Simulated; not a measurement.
**GeRh (Pnma): phonon-mediated transition temperature**

What Tc do the phonons of GeRh (Pnma) give, and how does it depend on μ*? The cell shown first is a relaxed one, from steps not shown here.

Method: DFT PBEsol, scalar-relativistic, plane waves, PAW; PAW set soft_1.

Experimental background.

For RhGe (bulk crystal), “Strong Electron-Phonon Coupling Superconductivity Induced by a Low-lying Phonon in IrGe” (2018, arxiv:1803.07238) quotes earlier work: superconducting transition temperature (previously reported Tc) 0.96 K.

## 1. The cell after earlier relaxation steps

It takes space group Pnma (No. 62, orthorhombic). Conventional cell: a = 5.631 Å, b = 3.327 Å, c = 6.362 Å, α = 90.00°, β = 90.00°, γ = 90.00°. Nearest to Ge lie 6 Rh at 2.46 to 2.55 Å. Rh has 6 Ge at 2.46 to 2.55 Å nearest. Farther neighbours are not listed.

As a file:

```cif
data_structure
_symmetry_space_group_name_H-M 'P 1'
_symmetry_Int_Tables_number 1
_cell_length_a 5.6306
_cell_length_b 3.3266
_cell_length_c 6.3625
_cell_angle_alpha 90.000
_cell_angle_beta 90.000
_cell_angle_gamma 90.000
_cell_volume 119.17
loop_
_atom_site_label
_atom_site_type_symbol
_atom_site_fract_x
_atom_site_fract_y
_atom_site_fract_z
_atom_site_occupancy
Ge1 Ge 0.80803 0.75000 0.56754 1
Ge2 Ge 0.19197 0.25000 0.43246 1
Ge3 Ge 0.69197 0.25000 0.06754 1
Ge4 Ge 0.30803 0.75000 0.93246 1
Rh5 Rh 0.99392 0.75000 0.20216 1
Rh6 Rh 0.00608 0.25000 0.79784 1
Rh7 Rh 0.50608 0.25000 0.70216 1
Rh8 Rh 0.49392 0.75000 0.29784 1
```

## 2. Resistivity: q 2×3×2, k 6×9×4, scattering 8×12×8

The run that gives the couplings also evaluates McMillan's and Allen and Dynes's formulas and, where asked, the Eliashberg equations, over a range of μ*.

Input file input.yaml:

```yaml
crystal:
  lattice:
    - [5.6305781453, 0.0, 0.0]
    - [0.0, 3.326587869, 0.0]
    - [0.0, 0.0, 6.3624895527]
  atoms:
    - { symbol: Ge, position: [0.808029593, 0.75, 0.5675446803] }
    - { symbol: Ge, position: [0.191970407, 0.25, 0.4324553197] }
    - { symbol: Ge, position: [0.691970407, 0.25, 0.0675446803] }
    - { symbol: Ge, position: [0.308029593, 0.75, 0.9324553197] }
    - { symbol: Rh, position: [0.9939187089, 0.75, 0.2021635208] }
    - { symbol: Rh, position: [0.0060812911, 0.25, 0.7978364792] }
    - { symbol: Rh, position: [0.5060812911, 0.25, 0.7021635208] }
    - { symbol: Rh, position: [0.4939187089, 0.75, 0.2978364792] }
kpoints:
  mp_grid: { grid: [6, 9, 4] }
hamiltonian:
  xc: pbesol
  pseudopotentials: { kind: paw, paw: { folder: soft_1 }, xc_functional: pbe }
scf:
  occupations: { method: methfessel_paxton, width: 0.2 }
output:
  eigenvalues: true
phonons:
  method: dfpt
  qmesh: [2, 3, 2]
  temperatures: { t_max: 1000, t_step: 50 }
  qpath:
    path:
      - [[0.0, 0.0, 0.0], [0.5, 0.0, 0.0], [0.5, 0.5, 0.0], [0.0, 0.5, 0.0], [0.0, 0.0, 0.0], [0.0, 0.0, 0.5], [0.5, 0.0, 0.5], [0.5, 0.5, 0.5], [0.0, 0.5, 0.5], [0.0, 0.0, 0.5]]
      - [[0.5, 0.0, 0.0], [0.5, 0.0, 0.5]]
    npoints: 6
  electrical_resistivity:
    mesh: [8, 12, 8]
    temperatures: [20.0, 50.0, 80.0, 100.0, 150.0, 200.0, 273.0, 300.0, 400.0, 500.0, 600.0, 800.0]
  superconductivity: { mesh: [8, 12, 8] }
```

Command:

```console
$ dft run input.yaml --threads 16 --pin off --max-ram 92160MiB --backend cuda --events-out ev --progress --plain --runs-dir out --max-vram 78GiB
```

Numbers of over 12 decimals in the logs are rounded to 6 here.

Log:

```text
Warning: phonons: the dynamical matrix that this run interpolates holds no multipole term above the dipole-dipole one, and a site of this crystal is no centre of inversion, so its interpolated transverse optical and acoustic branches and sound speeds can stay off near Gamma, and the density of states and the thermodynamics with them. What a run solves at a wave vector of phonons.qpoints, Gamma apart, where the deck admits one, is free of this, and under fd what a larger phonons.supercell samples
Engine: dft, aarch64-unknown-linux-gnu
Pseudopotentials: kind: paw
Pseudopotential: Ge, paw, valence charge 14, recommended cutoff 420 eV (normal), soft_1/Ge.paw
Pseudopotential: Rh, paw, valence charge 17, recommended cutoff 420 eV (normal), soft_1/Rh.paw
Functional definition: PBEsol
  exchange = pbesol_x
  correlation = pbesol_c
[...]
Crystal: 8 atoms, lattice volume = 119.173 Å³
Basis set: ecut = 420 eV, 2333 PW (Γ), exchange–correlation on 80×48×96 points (8 copies of the dense FFT grid, shifted against one another)
Bands: 75, of which v1, the nominal top of the filled ones, is band 62 counted from 1 (61 counted from 0)
Symmetry: 8 space group operations
k-points: 60 of 216
Non-local potential: Ge, projectors of the file, l = 0: 2, l = 1: 2, l = 2: 3, l = 3: 1
Non-local potential: Rh, projectors of the file, l = 0: 3, l = 1: 2, l = 2: 2, l = 3: 1
PAW form: soft (Blöchl's): semilocal exchange-correlation on the pseudo side does not see the compensation charge
PAW frozen core: Ge, regenerated for the run's functional, and the local potential with it (the file was generated under x = pbe(κ = 0.804, μ = 0.219515), c = pbe(β = 0.066725))
PAW frozen core: Rh, regenerated for the run's functional, and the local potential with it (the file was generated under x = pbe(κ = 0.804, μ = 0.219515), c = pbe(β = 0.066725))
PAW one-centre angular grid: Ge, 590 points (default); XC on 64 Gauss nodes
PAW one-centre angular grid: Rh, 590 points (default); XC on 64 Gauss nodes
Initial density: superposition of atomic densities (chi_scale 0.1, normalization cell, long waves kept (reshape's long-wave potential 0.00 eV rms))
Initial wavefunctions: pseudopotential atomic-orbital guess
[...]
Functional: x = pbesol(κ = 0.804, μ = 0.123457), c = pbesol(β = 0.046)
SCF iter   1: F=—  HF=-42377.672016 eV  |F-HF|=—  |Δ(HF+E_count)|=         —  Δρ=1.18e-1  dr2=1.97e1  ethr=3.10e-3  ⟨swp⟩=5.0  Hψ=14194  notcnv=0
preconditioner: auto → Kerker (q_TF=auto, 2.746 Å⁻¹)  [metal: Δε(μ)=0.014 eV  Ē_g=17.494 eV  σ=0.200 eV  W_gap=0.06  n_scr=42 (ndim 8)  ℏωp=32.6 eV  f_vac=0.000  D(μ)=4.47/eV (n_scr^D=38)]
SCF iter   2: F=—  HF=-42374.647081 eV  |F-HF|=—  |Δ(HF+E_count)|=    3.02e0  S|Δr|=    0.00e0  Δρ=5.47e-2  dr2=4.40e0  ethr=3.10e-3  ⟨swp⟩=2.0  Hψ=6923  notcnv=0  defer=180
[...]
SCF iter  12: F=-42373.859704 eV  HF=-42373.859704 eV  |F-HF|=1.46e-11  |Δ(HF+E_count)|=  1.46e-11  S|Δr|=    0.00e0  Δρ=6.04e-8  dr2=5.00e-12  ethr=1.00e-12  ⟨swp⟩=10.5  Hψ=21444  notcnv=0
SCF 1 converged in 12 iterations: F = -42373.859704 eV  dr2 = 5.00e-12
  greatest PAW one-centre occupation: 0.999 electrons in one spin orbital (limit 2), on the Rh atom at site 7 (counted from 0), in its partial waves of l = 0
[...]
iter 1 solved again at ethr=9.71e-8 eV; its pass at ethr=3.10e-3 eV (dr2=1.20e-4 eV) is discarded
SCF iter   1: F=—  HF=-42373.859190 eV  |F-HF|=—  |Δ(HF+E_count)|=         —  Δρ=5.15e-7  dr2=2.59e-10  ethr=9.71e-8  ⟨swp⟩=3.0  Hψ=24816  notcnv=0
eigensolver tolerance schedule: the retry pair's looser diagonalisation over-reported the residual by 465373.98 of it (diagonalisation noise at an unbounded share of the residual, at the tolerance the schedule requests for it); recorded, not acted on — ethr = c·dr2/N_el stays at c = 1.0e-1
preconditioner: auto → Kerker (q_TF=auto, 2.746 Å⁻¹)  [metal: Δε(μ)=0.036 eV  Ē_g=17.227 eV  σ=0.200 eV  W_gap=0.15  n_scr=42 (ndim 8)  ℏωp=32.6 eV  f_vac=0.000  D(μ)=4.49/eV (n_scr^D=38)]
SCF iter   2: F=—  HF=-42373.859704 eV  |F-HF|=—  |Δ(HF+E_count)|=   5.14e-4  S|Δr|=    0.00e0  Δρ=2.25e-7  dr2=4.08e-11  ethr=1.00e-12  ⟨swp⟩=3.9  Hψ=12195  notcnv=0
[...]
SCF 2 converged in 4 iterations: F = -42373.859704 eV  dr2 = 6.70e-12
[...]
SCF 3 converged in 12 iterations: F = -42373.859704 eV  dr2 = 5.02e-12
[...]
SCF converged after 12 iterations
[...]
mean free path at 50 K (of a tensor a third of its trace): 49.4 nm by what each carries, 31.9 by the Fermi surface alone
  Hall coefficient in a weak field at 50 K (a third of the trace): 6.488e-10 m³/C (how far it moves between the two finest meshes is not known); by each state's relaxation time: 6.170e-10 m³/C; by a constant relaxation time: 1.737e-10 m³/C
  mean free path at 80 K (of a tensor a third of its trace): 20.7 nm by what each carries, 14.8 by the Fermi surface alone
  Hall coefficient in a weak field at 80 K (a third of the trace): 5.382e-10 m³/C (how far it moves between the two finest meshes is not known); by each state's relaxation time: 5.107e-10 m³/C; by a constant relaxation time: 1.740e-10 m³/C
  mean free path at 100 K (of a tensor a third of its trace): 14.6 nm by what each carries, 10.7 by the Fermi surface alone
  Hall coefficient in a weak field at 100 K (a third of the trace): 4.998e-10 m³/C (how far it moves between the two finest meshes is not known); by each state's relaxation time: 4.741e-10 m³/C; by a constant relaxation time: 1.742e-10 m³/C
  mean free path at 150 K (of a tensor a third of its trace): 8.32 nm by what each carries, 6.36 by the Fermi surface alone
  Hall coefficient in a weak field at 150 K (a third of the trace): 4.569e-10 m³/C (how far it moves between the two finest meshes is not known); by each state's relaxation time: 4.332e-10 m³/C; by a constant relaxation time: 1.754e-10 m³/C
  mean free path at 200 K (of a tensor a third of its trace): 5.87 nm by what each carries, 4.54 by the Fermi surface alone
  Hall coefficient in a weak field at 200 K (a third of the trace): 4.436e-10 m³/C (how far it moves between the two finest meshes is not known); by each state's relaxation time: 4.205e-10 m³/C; by a constant relaxation time: 1.774e-10 m³/C
  mean free path at 273 K (of a tensor a third of its trace): 4.14 nm by what each carries, 3.21 by the Fermi surface alone
  Hall coefficient in a weak field at 273 K (a third of the trace): 4.398e-10 m³/C (how far it moves between the two finest meshes is not known); by each state's relaxation time: 4.170e-10 m³/C; by a constant relaxation time: 1.812e-10 m³/C
  mean free path at 300 K (of a tensor a third of its trace): 3.73 nm by what each carries, 2.90 by the Fermi surface alone
  Hall coefficient in a weak field at 300 K (a third of the trace): 4.402e-10 m³/C (how far it moves between the two finest meshes is not known); by each state's relaxation time: 4.174e-10 m³/C; by a constant relaxation time: 1.827e-10 m³/C
  mean free path at 400 K (of a tensor a third of its trace): 2.75 nm by what each carries, 2.13 by the Fermi surface alone
  Hall coefficient in a weak field at 400 K (a third of the trace): 4.451e-10 m³/C (how far it moves between the two finest meshes is not known); by each state's relaxation time: 4.219e-10 m³/C; by a constant relaxation time: 1.882e-10 m³/C
  mean free path at 500 K (of a tensor a third of its trace): 2.19 nm by what each carries, 1.68 by the Fermi surface alone
  Hall coefficient in a weak field at 500 K (a third of the trace): 4.518e-10 m³/C (how far it moves between the two finest meshes is not known); by each state's relaxation time: 4.278e-10 m³/C; by a constant relaxation time: 1.931e-10 m³/C
  mean free path at 600 K (of a tensor a third of its trace): 1.83 nm by what each carries, 1.39 by the Fermi surface alone
  Hall coefficient in a weak field at 600 K (a third of the trace): 4.588e-10 m³/C (how far it moves between the two finest meshes is not known); by each state's relaxation time: 4.337e-10 m³/C; by a constant relaxation time: 1.969e-10 m³/C
  mean free path at 800 K (of a tensor a third of its trace): 1.39 nm by what each carries, 1.02 by the Fermi surface alone
  Hall coefficient in a weak field at 800 K (a third of the trace): 4.714e-10 m³/C (how far it moves between the two finest meshes is not known); by each state's relaxation time: 4.433e-10 m³/C; by a constant relaxation time: 2.010e-10 m³/C
  the resistivity times a path that all electrons share, by the Fermi surface of the deck's mesh alone (a third of the trace): 1.904e-15 Ω·m²
  not converged in the mesh (λ; λ_tr; the resistivity at 20 K by 70.73 %; the resistivity at 50 K by 56.71 %; the resistivity at 80 K by 50.69 %; the resistivity at 100 K by 48.68 %; the resistivity at 150 K by 46.01 %; the resistivity at 200 K by 44.29 %; the resistivity at 273 K by 42.03 %; the resistivity at 300 K by 41.21 %; the resistivity at 400 K by 38.18 %; the resistivity at 500 K by 35.24 %; the resistivity [...]
  vibrations of 12 cells: unjudged by the run; compare a larger repeat
  the changes of the potential over all sites missed a rigid shift's by 0.00 % (the site terms' by 0.01 %)
  at the force constants' own smearing the fine mesh and the k-points of their solves give squared frequencies that differ by 22.5 % of the larger at the most, at (0, 0.3333, -0.5)
--- Superconductivity: potentials and phonons of a 2×3×2 supercell ---
           mesh         λ    ħω_log (meV)  μ* declared at (meV)
         8×12×8    0.6708           9.429               14.337
          4×6×4    0.5913           9.613               14.668
  λ by the species' shares of the modes' patterns: Ge 0.2555, Rh 0.4152
  with the Fermi level up to 33.1 meV (the hardest mode) off, states and modes as they are: density of states 1.8277 to 1.9656 /eV of one spin and cell, λ 0.6644 to 0.6714
  transition temperature on the deck's mesh (K), isotropic and anisotropic, restricted to the Fermi surface (FSR) and over the full bandwidth (FBW), and the last with the density of states resolved in a narrower window:
        μ*   McMillan   Allen–Dynes      iso. FSR      iso. FBW    aniso. FSR    aniso. FBW  narrow window
      0.08      4.040         4.219         3.741         3.740         4.266         4.262          4.263
      0.10      3.419         3.556         3.065         3.065         3.602         3.599          3.600
      0.12      2.840         2.943         2.468         2.468         3.010         3.007          3.008
      0.13      2.567         2.656         2.199         2.198         2.740         2.737          2.738
      0.14      2.307         2.383         1.949         1.948         2.488         2.485          2.486
      0.16      1.825         1.880         1.505         1.504         2.033         2.030          2.032
      0.20      1.030         1.057         0.829         0.828         1.310         1.308          1.309
  isotope coefficients −∂ln Tc/∂ln M under μ* = 0.13, the force constants as they are, of the isotropic transitions restricted to the Fermi surface and over the full bandwidth: Ge 0.115 and 0.115, Rh 0.285 and 0.285
  gaps at the Fermi level over the full bandwidth under μ* = 0.1, 0.900 K: 0.185 to 1.049 meV
  gaps at the Fermi level over the full bandwidth under μ* = 0.13, 0.684 K: 0.103 to 0.820 meV
  gaps at the Fermi level over the full bandwidth under μ* = 0.16, 0.508 K: 0.047 to 0.626 meV
  not converged in the mesh (λ, the transition temperature): between neighbouring meshes, the two finest first, λ moves by 11.85 % and the anisotropic transition temperature over the full bandwidth at μ* = 0.13 by 21.93 %; converged means that the two finest part by at most 2.00 % and 5.00 %
  vibrations of 12 cells: unjudged by the run; compare a larger repeat
  the changes of the potential over all sites missed a rigid shift's by 0.00 % (the site terms' by 0.01 %)
  at the force constants' own smearing the fine mesh and the k-points of their solves give squared frequencies that differ by 22.5 % of the larger at the most, at (0, 0.3333, -0.5)
```

Run time: 2.3 min. Hardware: 1 × NVIDIA GB200 with 16 threads of Arm Neoverse V2, shared host; peak memory 6.6 GiB; 17 min of CPU time.

This step gave:

| Quantity | Value |
| --- | --- |
| volume per atom | 14.90 Å³/atom |
| metallic on mesh | yes |
| gap on the k-mesh | 0 eV |
| zero point energy | 0.2568 eV/cell |
| share of imaginary modes in the plain interpolation between solved wavevectors | 0 |
| highest frequency, solved or plainly interpolated | 266 cm⁻¹ |
| Debye temperature (second moment) | 341 K |
| resistivity at 300 K | 70.25 μΩ cm, mean of the axes |
| coupling constant λ | 0.6708 |
| density of states at the Fermi level | 1.905 states/eV a spin and cell |
| log mean phonon energy ħω_log | 9.429 meV |
| transport coupling constant λ_tr | 0.7002, 0.7028, 0.7749 (xx, yy, zz) |
| Drude plasma energy | 2.489, 5.791, 3.453 eV (xx, yy, zz) |
| resistivity times mean free path | 31.23, 7.496, 18.39 × 10⁻¹⁶ Ω m² (xx, yy, zz) |
| second-moment phonon energy ħω₂ | 14.34 meV |

Transition temperatures:

```tsv
μ*	McMillan Tc (K)	Allen–Dynes Tc (K)	isotropic Fermi-surface Tc (K)	isotropic full bandwidth Tc (K)	anisotropic Fermi-surface Tc (K)	anisotropic full bandwidth Tc (K)	anisotropic narrow window Tc (K)
0.08	4.04	4.22	3.74	3.74	4.27	4.26	4.26
0.1	3.42	3.56	3.07	3.06	3.6	3.6	3.6
0.12	2.84	2.94	2.47	2.47	3.01	3.01	3.01
0.13	2.57	2.66	2.2	2.2	2.74	2.74	2.74
0.14	2.31	2.38	1.95	1.95	2.49	2.48	2.49
0.16	1.82	1.88	1.5	1.5	2.03	2.03	2.03
0.2	1.03	1.06	0.829	0.828	1.31	1.31	1.31
```

[end of part 1 of 2]

[Logs are printed without paths, hosts, clocks, repeated set-up lines and the standing remarks that a program may print on its own settings, such as how far it seeks lower states.]

[Hosts, paths, dates, database ids (printed as entryN), source tags and the programs' standing remarks are cut or masked in the printed files.]
